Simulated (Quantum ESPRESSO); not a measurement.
# IrO2: valence-band photoemission, part 10 of 22

Wanted: projected DOS of IrO2, weighted into photoemission and X-ray emission spectra, at several levels of theory.

From the literature, measured:
- Band energy, d-band center of the valence band photoemission spectrum relative to the Fermi level: -2.78 eV (valence band photoemission, background-corrected; rutile Ir oxide reference; Centroid computed from the measured valence band spectrum; occupied states only, includes O 2p contribution, depends on background and integration range). “Sub-10-nm-sized Au@AuxIr1−x metal-core/alloy-shell nanoparticles as highly durable catalysts for acidic water splitting”, 2024, pmc:10914371.
- Spin–orbit splitting, Ir 4f core level splitting (4f5/2 - 4f7/2), approximate: 3 eV (XPS, monochromatic Al K-alpha; sintered polycrystalline pellet, fractured in vacuum; core-level 4f splitting from peak positions, not a valence band splitting). “Anomalies in the electronic structure of a 5d transition metal oxide, IrO2”, 2021, arxiv:2109.12330.

Quantum ESPRESSO 7.5; DFT, PBE, plane waves, ultrasoft GBRV pseudopotentials, scalar-relativistic (the session's first sound run).

So far. Step 6 (With spin–orbit coupling: self-consistent run): The run ends at a pressure of 5.74 GPa, with forces up to 0.039 eV/Å. Step 8 (With a Hubbard U: self-consistent run): The run ends at a pressure of 6.37 GPa, with forces up to 0.062 eV/Å.

## 11. With a Hubbard U: bands

Level of this step: DFT, PBE+U, plane waves, ultrasoft GBRV pseudopotentials, scalar-relativistic (Quantum ESPRESSO).

The bands are solved at chosen points on the fixed potential.

Input file bands.in:

```
&control
  calculation = 'bands'
  prefix = 'pes'
  outdir = './tmp'
  pseudo_dir = './pp'
  verbosity = 'high'
/
&system
  ibrav = 0
  nat = 6
  ntyp = 3
  ecutwfc = 40.0
  ecutrho = 200.0
  occupations = 'smearing'
  nbnd = 44
  smearing = 'fd'
  degauss = 0.00147
  nspin = 2
  starting_magnetization(1) = 0.04
  starting_magnetization(2) = -0.04
/
&electrons
  conv_thr = 3.6e-08
  mixing_beta = 0.3
  electron_maxstep = 120
  diago_full_acc = .true.
/
ATOMIC_SPECIES
Ir 192.2170 ir_pbe_v1.2.uspp.F.UPF
Ir1 192.2170 ir_pbe_v1.2.uspp.F.UPF
O 15.9990 o_pbe_v1.2.uspp.F.UPF
CELL_PARAMETERS angstrom
 4.505100000 0.000000000 0.000000000
 0.000000000 4.505100000 0.000000000
 0.000000000 0.000000000 3.158600000
ATOMIC_POSITIONS crystal
Ir 0.500000000 0.500000000 0.500000000
Ir1 0.000000000 0.000000000 0.000000000
O 0.807700000 0.192300000 0.500000000
O 0.692300000 0.692300000 0.000000000
O 0.192300000 0.807700000 0.500000000
O 0.307700000 0.307700000 0.000000000
K_POINTS crystal
93
 0.00000000 0.00000000 0.00000000 1
 0.00000000 0.05000000 0.00000000 1
 0.00000000 0.10000000 0.00000000 1
 0.00000000 0.15000000 0.00000000 1
 0.00000000 0.20000000 0.00000000 1
 0.00000000 0.25000000 0.00000000 1
 ! [... 85 more points ...]
 0.50000000 0.50000000 0.45000000 1
 0.50000000 0.50000000 0.50000000 1
HUBBARD (ortho-atomic)
U Ir-5d 2
U Ir1-5d 2
```

Started as:

```console
> OMP_NUM_THREADS=1 mpirun -n 4 pw.x -nk 4 -in bands.in > bands.out
```

The log of the run:

```text
[banner, memory and clock lines left out]
Program PWSCF v.7.5 starts

          URL

     Atomic positions and unit cell read from directory:
     ./tmp/pes.save/

     Message from routine setup:
     using ibrav=0 with symmetry is DISCOURAGED, use correct ibrav instead

     G-vector sticks info

     bravais-lattice index     =            0
     lattice parameter (alat)  =       8.5134  a.u.
     unit-cell volume          =     432.6135 (a.u.)^3
     number of atoms/cell      =            6
     number of atomic types    =            3
     number of electrons       =        54.00
     number of Kohn-Sham states=           44
     kinetic-energy cutoff     =      40.0000  Ry
     charge density cutoff     =     200.0000  Ry
     Exchange-correlation= SLA  PW   PBE  PBE
                           (   1   4   3   4   0   0   0)
     Hubbard projectors: ortho-atomic
     Hubbard parameters of DFT+U (Dudarev formulation) in eV:
     U(Ir-5d) =  2.0000
     U(Ir1-5d) =  2.0000

     Internal variables: lda_plus_u =T, lda_plus_u_kind = 0

     Internal variables: orbital_resolved =F, hub_pot_fix =F, apply_U = F

     celldm(1)=   8.513405  celldm(2)=   0.000000  celldm(3)=   0.000000
     celldm(4)=   0.000000  celldm(5)=   0.000000  celldm(6)=   0.000000

     crystal axes: (cart. coord. in units of alat)
               a(1) = (   1.000000   0.000000   0.000000 )
               a(2) = (   0.000000   1.000000   0.000000 )
               a(3) = (   0.000000   0.000000   0.701117 )

     reciprocal axes: (cart. coord. in units 2 pi/alat)
               b(1) = (  1.000000  0.000000  0.000000 )
               b(2) = (  0.000000  1.000000  0.000000 )
               b(3) = (  0.000000  0.000000  1.426296 )

     PseudoPot. # 1 for Ir read from file:
     ./pp/ir_pbe_v1.2.uspp.F.UPF
     Pseudo is Ultrasoft + core correction, Zval = 15.0
     Generated by new atomic code, or converted to UPF format
     Using radial grid of  983 points,  7 beta functions with:
                l(1) =   0
                l(2) =   0
                l(3) =   1
                l(4) =   1
                l(5) =   1
                l(6) =   2
                l(7) =   2
     Q(r) pseudized with  8 coefficients,  rinner =    1.400   1.400   1.400
                                                       1.400   1.400

     PseudoPot. # 2 for Ir read from file:
     ./pp/ir_pbe_v1.2.uspp.F.UPF
     Pseudo is Ultrasoft + core correction, Zval = 15.0
     Generated by new atomic code, or converted to UPF format
     Using radial grid of  983 points,  7 beta functions with:
                l(1) =   0
                l(2) =   0
                l(3) =   1
                l(4) =   1
                l(5) =   1
                l(6) =   2
                l(7) =   2
     Q(r) pseudized with  8 coefficients,  rinner =    1.400   1.400   1.400
                                                       1.400   1.400

     PseudoPot. # 3 for O  read from file:
     ./pp/o_pbe_v1.2.uspp.F.UPF
     Pseudo is Ultrasoft + core correction, Zval =  6.0
     Generated by new atomic code, or converted to UPF format
     Using radial grid of  737 points,  5 beta functions with:
                l(1) =   0
                l(2) =   0
                l(3) =   1
                l(4) =   1
                l(5) =   2
     Q(r) pseudized with  8 coefficients,  rinner =    0.900   0.900   0.900
                                                       0.900   0.900

     atomic species   valence    mass     pseudopotential
     Ir               15.00   192.21700     Ir( 1.00)
     Ir1              15.00   192.21700     Ir( 1.00)
     O                 6.00    15.99900     O ( 1.00)

     Starting magnetic structure
     atomic species   magnetization
     Ir              0.040
     Ir1            -0.040
     O               0.000

      8 Sym. Ops., with inversion, found

                                    s                        frac. trans.

      isym =  1     identity

 cryst.   s( 1) = (     1          0          0      )
                  (     0          1          0      )
                  (     0          0          1      )

 cart.    s( 1) = (  1.0000000  0.0000000  0.0000000 )
                  (  0.0000000  1.0000000  0.0000000 )
                  (  0.0000000  0.0000000  1.0000000 )

      isym =  2     180 deg rotation - cart. axis [0,0,1]

 cryst.   s( 2) = (    -1          0          0      )
                  (     0         -1          0      )
                  (     0          0          1      )

 cart.    s( 2) = ( -1.0000000  0.0000000  0.0000000 )
                  (  0.0000000 -1.0000000  0.0000000 )
                  (  0.0000000  0.0000000  1.0000000 )

      isym =  3     180 deg rotation - cart. axis [1,1,0]

 cryst.   s( 3) = (     0          1          0      )
                  (     1          0          0      )
                  (     0          0         -1      )

 cart.    s( 3) = (  0.0000000  1.0000000  0.0000000 )
                  (  1.0000000  0.0000000  0.0000000 )
                  (  0.0000000  0.0000000 -1.0000000 )

      isym =  4     180 deg rotation - cart. axis [1,-1,0]

 cryst.   s( 4) = (     0         -1          0      )
                  (    -1          0          0      )
                  (     0          0         -1      )

 cart.    s( 4) = (  0.0000000 -1.0000000  0.0000000 )
                  ( -1.0000000  0.0000000  0.0000000 )
                  (  0.0000000  0.0000000 -1.0000000 )

      isym =  5     inversion

 cryst.   s( 5) = (    -1          0          0      )
[...]
cart.    s( 5) = ( -1.0000000  0.0000000  0.0000000 )
[...]
isym =  6     inv. 180 deg rotation - cart. axis [0,0,1]

 cryst.   s( 6) = (     1          0          0      )
[...]
cart.    s( 6) = (  1.0000000  0.0000000  0.0000000 )
[...]
isym =  7     inv. 180 deg rotation - cart. axis [1,1,0]

 cryst.   s( 7) = (     0         -1          0      )
                  (    -1          0          0      )
                  (     0          0          1      )

 cart.    s( 7) = (  0.0000000 -1.0000000  0.0000000 )
                  ( -1.0000000  0.0000000  0.0000000 )
                  (  0.0000000  0.0000000  1.0000000 )

      isym =  8     inv. 180 deg rotation - cart. axis [1,-1,0]

 cryst.   s( 8) = (     0          1          0      )
                  (     1          0          0      )
                  (     0          0          1      )

 cart.    s( 8) = (  0.0000000  1.0000000  0.0000000 )
                  (  1.0000000  0.0000000  0.0000000 )
                  (  0.0000000  0.0000000  1.0000000 )

   Cartesian axes

[...]
eigenvalues:
       0.428  0.449  0.831  0.898  0.976
     eigenvectors (columns):
       0.000  0.585  0.000 -0.000 -0.811
      -0.707  0.000 -0.000  0.707 -0.000
      -0.707  0.000 -0.000 -0.707  0.000
       0.000  0.000 -1.000 -0.000 -0.000
       0.000  0.811 -0.000  0.000  0.585
     occupation matrix ns (before diag.):
       0.795 -0.000 -0.000  0.000 -0.250
      -0.000  0.663 -0.235  0.000  0.000
      -0.000 -0.235  0.663  0.000  0.000
       0.000  0.000  0.000  0.831 -0.000
      -0.250  0.000  0.000 -0.000  0.629
     SPIN  2
     eigenvalues:
       0.428  0.449  0.831  0.898  0.976
     eigenvectors (columns):
       0.000  0.585  0.000 -0.000 -0.811
      -0.707  0.000 -0.000  0.707 -0.000
      -0.707  0.000 -0.000 -0.707  0.000
       0.000  0.000 -1.000 -0.000 -0.000
[...]
occupation matrix ns (before diag.):
[...]
------------------------ ATOM    2 ------------------------
     Tr[ns(  2)] (up, down, total) =   3.58120  3.58066  7.16186
     Atomic magnetic moment for atom   2 =   0.00054
     SPIN  1
     eigenvalues:
[...]
eigenvectors (columns):
[...]
occupation matrix ns (before diag.):
[...]
SPIN  2
     eigenvalues:
[...]
eigenvectors (columns):
[...]
-0.707  0.000 -0.000  0.707  0.000
       0.000  0.000  1.000  0.000 -0.000
       0.000  0.811  0.000 -0.000  0.585
     occupation matrix ns (before diag.):
       0.795 -0.000 -0.000 -0.000  0.250
      -0.000  0.663  0.235  0.000  0.000
      -0.000  0.235  0.663  0.000  0.000
      -0.000  0.000  0.000  0.831 -0.000
       0.250  0.000  0.000 -0.000  0.629

     Number of occupied Hubbard levels =   14.3237

     Atomic wfc used for Hubbard projectors are orthogonalized

     Starting wfcs are   40 randomized atomic wfcs +    4 random wfcs

     Band Structure Calculation
     Davidson diagonalization with overlap

     Computing kpt #:     1  of    47 on this pool

     Computing kpt #:     2  of    47 on this pool

     Computing kpt #:     3  of    47 on this pool

     Computing kpt #:     4  of    47 on this pool

     Computing kpt #:     5  of    47 on this pool

     Computing kpt #:     6  of    47 on this pool

     Computing kpt #:     7  of    47 on this pool

     Computing kpt #:     8  of    47 on this pool

     Computing kpt #:     9  of    47 on this pool

     Computing kpt #:    10  of    47 on this pool

     Computing kpt #:    11  of    47 on this pool

     Computing kpt #:    12  of    47 on this pool

     Computing kpt #:    13  of    47 on this pool

     Computing kpt #:    14  of    47 on this pool

     Computing kpt #:    15  of    47 on this pool

     Computing kpt #:    16  of    47 on this pool

[...]
Computing kpt #:    40  of    47 on this pool

     Computing kpt #:    41  of    47 on this pool

     Computing kpt #:    42  of    47 on this pool

     Computing kpt #:    43  of    47 on this pool

     Computing kpt #:    44  of    47 on this pool

     Computing kpt #:    45  of    47 on this pool

     Computing kpt #:    46  of    47 on this pool

     Computing kpt #:    47  of    47 on this pool

     ethr =  6.67E-11,  avg # of iterations = 33.7

     End of band structure calculation

 ------ SPIN UP ------------

          k = 0.0000 0.0000 0.0000 (  1853 PWs)   bands (ev):

   -36.2484 -36.2482 -36.1269 -36.1104 -36.0026 -36.0023  -7.1584  -5.9334
    -4.8703  -4.8702   4.0085   4.4061   5.8320   6.1098   6.1098   8.8853
     9.1177   9.1178  10.4247  10.7115  10.9896  10.9896  11.0587  11.0588
    11.0708  11.2057  11.6892  14.9397  14.9664  18.2504  18.2505  18.3238
    19.8044  22.5632  22.5633  24.1260  24.1293  26.0111  27.1501  27.3705
    29.3448  29.4337  30.5616  30.7081

          k = 0.0000 0.0500 0.0000 (  1849 PWs)   bands (ev):

   -36.2483 -36.2481 -36.1268 -36.1105 -36.0026 -36.0023  -7.1484  -5.9317
    -4.8842  -4.8763   4.0340   4.4245   5.8500   6.1127   6.1144   8.8659
     9.0585   9.0828  10.3177  10.6933  10.8893  10.9717  11.0208  11.0938
    11.2768  11.2944  11.6797  14.9435  14.9862  18.2352  18.2393  18.3694
    19.7818  22.5650  22.5748  24.1259  24.1294  25.9906  27.1451  27.3544
    29.3733  29.3811  30.5915  30.7232

          k = 0.0000 0.1000 0.0000 (  1847 PWs)   bands (ev):

   -36.2482 -36.2479 -36.1265 -36.1108 -36.0028 -36.0025  -7.1186  -5.9272
    -4.9247  -4.8942   4.1090   4.4792   5.9039   6.1214   6.1279   8.8129
     8.9006   8.9796  10.1034  10.4784  10.8513  10.9408  11.1098  11.3000
    11.4217  11.4709  11.6588  14.8773  15.1192  18.1918  18.2068  18.5022
    19.7143  22.5663  22.6104  24.1258  24.1296  25.9293  27.1338  27.3132
    29.2388  29.4582  30.6804  30.7606

          k = 0.0000 0.1500 0.0000 (  1845 PWs)   bands (ev):

   -36.2480 -36.2478 -36.1260 -36.1113 -36.0030 -36.0028  -7.0695  -5.9218
[...]
29.0399  29.5977  30.8078  30.8258

          k = 0.0000 0.2000 0.0000 (  1849 PWs)   bands (ev):

[...]
28.8163  29.7889  30.8611  31.0240

          k = 0.0000 0.2500 0.0000 (  1847 PWs)   bands (ev):

[...]
28.5949  30.0271  30.9254  31.2708

          k = 0.0000 0.3000 0.0000 (  1851 PWs)   bands (ev):

[...]
28.4017  30.3055  31.0104  31.1545

          k = 0.0000 0.3500 0.0000 (  1841 PWs)   bands (ev):

[...]
28.2812  30.6144  30.6422  31.1263

          k = 0.0000 0.4000 0.0000 (  1835 PWs)   bands (ev):

[...]
28.3319  30.0812  30.9408  31.2823

          k = 0.0000 0.4500 0.0000 (  1828 PWs)   bands (ev):

[...]
28.6084  29.5321  31.2681  31.4854

          k = 0.0000 0.5000 0.0000 (  1826 PWs)   bands (ev):

[...]
29.0295  29.0296  31.5785  31.5785

          k = 0.0500 0.5000 0.0000 (  1826 PWs)   bands (ev):

[...]
28.9840  28.9840  31.5987  31.5987

          k = 0.1000 0.5000 0.0000 (  1828 PWs)   bands (ev):

[...]
28.8888  28.8888  31.6581  31.6581

          k = 0.1500 0.5000 0.0000 (  1834 PWs)   bands (ev):

[...]
28.8145  28.8146  31.7528  31.7528

          k = 0.2000 0.5000 0.0000 (  1834 PWs)   bands (ev):

[...]
28.7986  28.7987  31.8751  31.8751

          k = 0.2500 0.5000 0.0000 (  1826 PWs)   bands (ev):

[...]
28.8445  28.8446  32.0113  32.0113

[...]
28.0083  28.0083  29.2890  29.2892

          k = 0.0000 0.4000 0.7131 (  1864 PWs)   bands (ev):

[...]
28.0270  28.0271  29.3569  29.3571

          k = 0.0000 0.4500 0.7131 (  1862 PWs)   bands (ev):

[...]
28.0199  28.0199  29.4275  29.4276

          k = 0.0000 0.5000 0.7131 (  1868 PWs)   bands (ev):

[...]
28.0142  28.0142  29.4573  29.4575

          k = 0.0500 0.5000 0.7131 (  1872 PWs)   bands (ev):

[...]
28.1879  28.1880  29.4978  29.4979

          k = 0.1000 0.5000 0.7131 (  1872 PWs)   bands (ev):

[...]
28.3425  28.3426  29.7081  29.7082

          k = 0.1500 0.5000 0.7131 (  1864 PWs)   bands (ev):

[...]
8.3430   8.3431   9.1113   9.1117  10.5029  10.5031  11.1137  11.1144
    11.4288  11.4288  14.1031  14.1035  15.4680  15.4681  18.5193  18.5193
    23.5842  23.5843  24.1073  24.1076  24.4408  24.4408  26.3120  26.3121
    28.2728  28.2730  30.1413  30.1414

          k = 0.2000 0.5000 0.7131 (  1860 PWs)   bands (ev):

   -36.2492 -36.2490 -36.2206 -36.2205 -35.9881 -35.9879  -5.7879  -5.7877
    -5.3089  -5.3087   5.3400   5.3400   6.1529   6.1529   7.4336   7.4336
     8.3399   8.3400   9.1887   9.1893  10.5140  10.5142  11.3153  11.3159
    11.4356  11.4357  13.9924  13.9928  15.5805  15.5806  18.3777  18.3777
    23.6037  23.6037  24.0960  24.0962  24.3288  24.3289  26.0394  26.0394
    28.0685  28.0686  30.6736  30.6737

          k = 0.2500 0.5000 0.7131 (  1864 PWs)   bands (ev):

[... further rows ...]
```

Elapsed: 48 s, on 4 MPI ranks of Arm Neoverse V2, shared host; 3.2 min of CPU time.

The electronic bands at the labelled points (eV, zero at the Fermi level; # counts the bands kept):

```tsv
point	up #15	up #16	up #17	up #18	down #15	down #16	down #17	down #18
Γ	-2.59	-2.45	-1.97	1.28	-2.59	-2.45	-1.97	1.28
halfway	-1.94	-1.73	-1.50	0.80	-1.94	-1.73	-1.50	0.80
X	-1.38	-1.38	-0.29	-0.29	-1.38	-1.38	-0.29	-0.29
halfway	-1.91	-1.91	0.04	0.04	-1.91	-1.91	0.04	0.04
M	-2.62	-2.62	0.27	0.27	-2.62	-2.62	0.27	0.27
halfway	-1.82	-1.35	-0.79	0.63	-1.82	-1.35	-0.79	0.63
Γ	-2.59	-2.45	-1.97	1.28	-2.59	-2.45	-1.97	1.28
halfway	-1.83	-0.67	-0.67	0.69	-1.83	-0.67	-0.67	0.69
Z	-0.66	-0.66	0.26	0.26	-0.66	-0.66	0.26	0.26
halfway	-1.45	-1.45	0.47	0.47	-1.45	-1.45	0.47	0.47
R	-2.23	-2.23	0.59	0.59	-2.23	-2.23	0.59	0.59
halfway	-2.10	-2.10	0.20	0.20	-2.10	-2.10	0.20	0.20
A	-1.17	-1.17	-0.54	-0.54	-1.17	-1.17	-0.54	-0.54
halfway	-2.08	-0.93	-0.36	0.71	-2.08	-0.93	-0.36	0.71
Z	-0.66	-0.66	0.26	0.26	-0.66	-0.66	0.26	0.26
jump to X	-1.38	-1.38	-0.29	-0.29	-1.38	-1.38	-0.29	-0.29
halfway	-1.19	-1.19	-0.06	-0.05	-1.19	-1.19	-0.06	-0.05
R	-2.23	-2.23	0.59	0.59	-2.23	-2.23	0.59	0.59
jump to M	-2.62	-2.62	0.27	0.27	-2.62	-2.62	0.27	0.27
halfway	-1.27	-1.27	-0.38	-0.38	-1.27	-1.27	-0.38	-0.38
A	-1.17	-1.17	-0.54	-0.54	-1.17	-1.17	-0.54	-0.54
```

Of the bands kept, 4 cross the Fermi level on this path, both spins counted.

(Part 10 of 22 ends here.)

[Logs are printed without paths, hosts, clocks, repeated set-up lines and the standing remarks that a program may print on its own settings, such as how far it seeks lower states.]

[Hosts, paths, dates, database ids (printed as entryN), source tags and the programs' standing remarks are cut or masked in the printed files.]

[Maps of the electrostatic potential energy from the unnamed code leave out the sawtooth potential of an applied field or a dipole correction, so their vacuum need not be flat; work functions include it.]

[Peak lists hold at most the 14 tallest peaks of each spectrum; further lines can be left out.]
